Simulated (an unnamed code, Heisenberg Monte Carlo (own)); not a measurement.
**Fe2Pd3Au3: checking a spin model with pencil and paper**

Task: from a short table of exchange couplings for Fe2Pd3Au3, derive the molecular field and what follows from it.

Calculated with the unnamed code; PBEsol; plane-wave spin-polarised DFT, collinear, default PAW files, exchange couplings from one run's states.

In doubt: couplings from runs with rigid moments are approximate, which bears on exchange couplings and what follows from them.

## (1) The starting structure

The structure is orthorhombic, space group Pmmm (No. 47). Conventional cell: a = 3.985 Å, b = 3.989 Å, c = 7.783 Å, α = 90.00°, β = 90.00°, γ = 90.00°. Nearest to Fe lie 6 Pd at 2.74 to 2.83 Å and 6 Au at 2.82 to 2.83 Å. Pd has 4 Fe at 2.74 Å and 4 Au at 2.77 Å and 4 Pd at 2.82 Å nearest. Pd has 8 Au at 2.80 to 2.82 Å and 4 Fe at 2.83 Å nearest. Nearest to Pd lie 4 Fe at 2.74 Å and 4 Au at 2.77 Å and 4 Pd at 2.82 Å. Nearest to Au lie 6 Pd at 2.77 to 2.80 Å and 2 Au at 2.80 Å and 4 Fe at 2.82 Å. Au has 4 Au at 2.80 Å and 4 Pd at 2.82 Å and 4 Fe at 2.83 Å nearest. Farther neighbours are not listed.

## (2) The couplings

The input, input.yaml:

```yaml
crystal:
  lattice:
    - [3.984691, 0.0, 0.0]
    - [0.0, 3.988563, 0.0]
    - [0.0, 0.0, 7.783193]
  atoms:
    - { symbol: Fe, position: [0.0, 0.0, 0.741394], spin: 3.3 }
    - { symbol: Fe, position: [0.0, 0.0, 0.258606], spin: -3.3 }
    - { symbol: Pd, position: [0.5, 0.0, 0.5] }
    - { symbol: Pd, position: [0.0, 0.5, 0.0] }
    - { symbol: Pd, position: [0.0, 0.5, 0.5] }
    - { symbol: Au, position: [0.5, 0.5, 0.746602] }
    - { symbol: Au, position: [0.5, 0.5, 0.253398] }
    - { symbol: Au, position: [0.5, 0.0, 0.0] }
magnetization:
  spin_polarized: true
kpoints:
  mp_grid: { grid: [10, 10, 6] }
  band_path:
    path:
      - [0.0, 0.0, 0.0]
      - [0.5, 0.0, 0.0]
      - [0.5, 0.5, 0.0]
      - [0.0, 0.5, 0.0]
      - [0.0, 0.0, 0.0]
      - [0.0, 0.0, 0.5]
      - [0.5, 0.0, 0.5]
    npoints: 11
hamiltonian:
  xc: pbesol
scf:
  occupations: { method: fermi_dirac, width: 0.15 }
  lower_state_search: "off"
output:
  write_bands: true
  eigenstates:
    nscf_kmesh: { grid: [10, 10, 6] }
    top_band: c144
    exchange_couplings: { magnetic: [{ species: Fe }], moments: rigid }
checkpoint:
  read: ground.run
```

Launch:

```sh
dft run input.yaml --threads 4 --pin off --max-ram 8192MiB --backend cpu --events-out ev --progress --plain --runs-dir out
```

Numbers of over 12 decimals in the logs are rounded to 6 here.

The program printed:

```text
[...]
k-point 0 ↑: bands = [... 68 lower, 18.5137, 18.8453, 19.5457, 19.5728, 19.5871, 19.6159, 19.8982, 20.5800, ... 15 higher]
  k-point 1 ↑: bands = [... 68 lower, 18.3746, 18.8453, 19.4175, 19.4785, 19.5591, 19.5762, 19.8980, 20.6436, ... 15 higher]
  k-point 2 ↑: bands = [... 68 lower, 18.3745, 18.8453, 19.2860, 19.3089, 19.3331, 19.5670, 19.8531, 19.8976, ... 15 higher]
  k-point 143 ↓: bands = [... 68 lower, 17.8832, 18.4813, 19.1061, 19.2004, 19.2656, 19.4292, 19.6645, 19.7643, ... 15 higher]
[key lines of the parts left out:]
SCF converged after 2 iterations
Magnetization: -0.0001 μB (71.4999 up, 71.5001 down)
Free energy (F): -68639.275411 eV
Fermi energy:    19.123371 eV
```

Elapsed: 13 min, on 4 threads of Arm Neoverse V1, shared host; peak memory 4 GiB.

This run about the antiferromagnetic state, at rigid moments, gave the couplings below. The convention is E = −Σ J_ij e_i·e_j over ordered pairs of unit vectors, so every pair counts twice and J > 0 favours parallel moments. The Fe atoms that carry the moments see the same couplings, so one of them stands for all; s is +1 for neighbours whose moment is parallel in this state and −1 for opposed ones.

```csv
distance (Å),neighbours z,s,J (meV)
3.76,1,-1,1.79
3.98,2,+1,0.293
3.99,2,+1,0.393
4.03,1,-1,0.393
5.48,2,-1,-5.05
5.48,2,-1,-4.49
5.64,4,+1,-1.85
5.66,2,-1,-2.98
5.67,2,-1,-4.64
6.78,4,-1,-0.537
6.93,4,-1,-0.892
```

Shells beyond 6.93 Å are left out: from this cut on the running sum stays, over the next shells, within 2.5 % of the sum out to 11.9 Å, so closeness to the program's value is partly built in; the exercise shows the formula.

## (3) Mean-field temperature

Replace the neighbours of one spin by their thermal mean, ⟨e_j⟩ = s_j m ẑ. Since each pair enters the energy twice, the spin feels E = −h e_z with h = 2 J₀ m and J₀ = Σ z s J. A classical unit vector in this field has m = L(h/k_BT), and the Langevin function starts as L(x) ≈ x/3. A solution with m ≠ 0 first appears where 2 J₀/(3 k_BT) = 1.

| distance (Å) | z × s × J | term (meV) | running J₀ (meV) | 2 J₀/3k_B (K) |
| --- | --- | --- | --- | --- |
| 3.76 | 1 × (-1) × (1.79) | -1.79 | -1.79 | -13.8 |
| 3.98 | 2 × (+1) × (0.293) | 0.586 | -1.20 | -9.31 |
| 3.99 | 2 × (+1) × (0.393) | 0.786 | -0.418 | -3.23 |
| 4.03 | 1 × (-1) × (0.393) | -0.393 | -0.811 | -6.27 |
| 5.48 | 2 × (-1) × (-5.05) | 10.1 | 9.29 | 71.9 |
| 5.48 | 2 × (-1) × (-4.49) | 8.98 | 18.3 | 141 |
| 5.64 | 4 × (+1) × (-1.85) | -7.4 | 10.9 | 84.1 |
| 5.66 | 2 × (-1) × (-2.98) | 5.96 | 16.8 | 130 |
| 5.67 | 2 × (-1) × (-4.64) | 9.28 | 26.1 | 202 |
| 6.78 | 4 × (-1) × (-0.537) | 2.15 | 28.3 | 219 |
| 6.93 | 4 × (-1) × (-0.892) | 3.57 | 31.8 | 246 |

With k_B = 0.08617 meV/K: T = 2 × 31.82 / (3 × 0.08617) = 246 K. The program, summing all shells, gives 236 K.

## (4) Energies of other orders

The energy of a collinear order is −Σ z s J a spin, with the signs s of that order. Summed by program over every pair out to 11.9 Å, against the free energies of self-consistent runs at a smearing of 0.15 eV (meV a magnetic atom, above «antiferro +−»; q in fractions of the reciprocal vectors of the smallest cell):

| typed order | from the couplings | self-consistent | largest moment (μB) |
| --- | --- | --- | --- |
| antiferro q=(0,1/2,0) +−+− | 17.7 | 8.51 | 3.27 |
| antiferro q=(0,1/2,1/2) +−+− | 32.3 | 23.5 | 3.27 |
| antiferro q=(0,0,1/2) +−−+ | 39.6 | 35.8 | 3.28 |
| ferro ++ | 85.0 | 65.6 | 3.24 |

## (5) Outcome

* J₀ from the table: 31.8 meV
* mean-field temperature by hand: 246 K
* mean-field temperature of the program: 236 K

The table gives J₀ = 31.8 meV and a mean-field temperature of 246 K, 4.2 % from the program's value. Summed by distance, the neighbours at 5.48 Å support the order most, with 19.1 meV. The negative terms, 3 of 11, work against the order and lower J₀ by 9.58 meV together. The couplings miss the energies of the other orders by up to 108 %; leaving out the last 1 Å of pairs moves the sums by up to 1.30 meV. Fluctuations lower the estimate: 173 K by Tyablikov, 173 K by Monte Carlo (own code), smoothed heat-capacity peak and 193 K by its susceptibility peak, against 236 K in mean field.

What this leaves open: In sibling runs with other settings (the functional; 1 of 1 at rigid moments) this order has 229 K in mean field. This exercise is set only for crystals whose listed pairs give the program's mean-field value within 4 %, so that agreement is no test of the method. Temperatures are for classical spins of fixed length. Couplings at rigid moments can miss size and sign. The cell is a computed entry of a database, at its computed volume; whether it is the phase that this substance takes at low temperature was not checked, so the results belong to this structure alone. The program's own search for lower states was off in the run that this rests on.

[Logs and program files are shortened in this print: banners, set-up blocks, solver, clock and traceback lines can be left out without a mark of their own.]

[Logs are printed without paths, hosts, clocks, repeated set-up lines and the standing remarks that a program may print on its own settings, such as how far it seeks lower states.]

[Hosts, paths, dates, database ids (printed as entryN), source tags and the programs' standing remarks are cut or masked in the printed files.]

[Where a cell is said to come from a database of computed structures, the database is the Materials Project.]
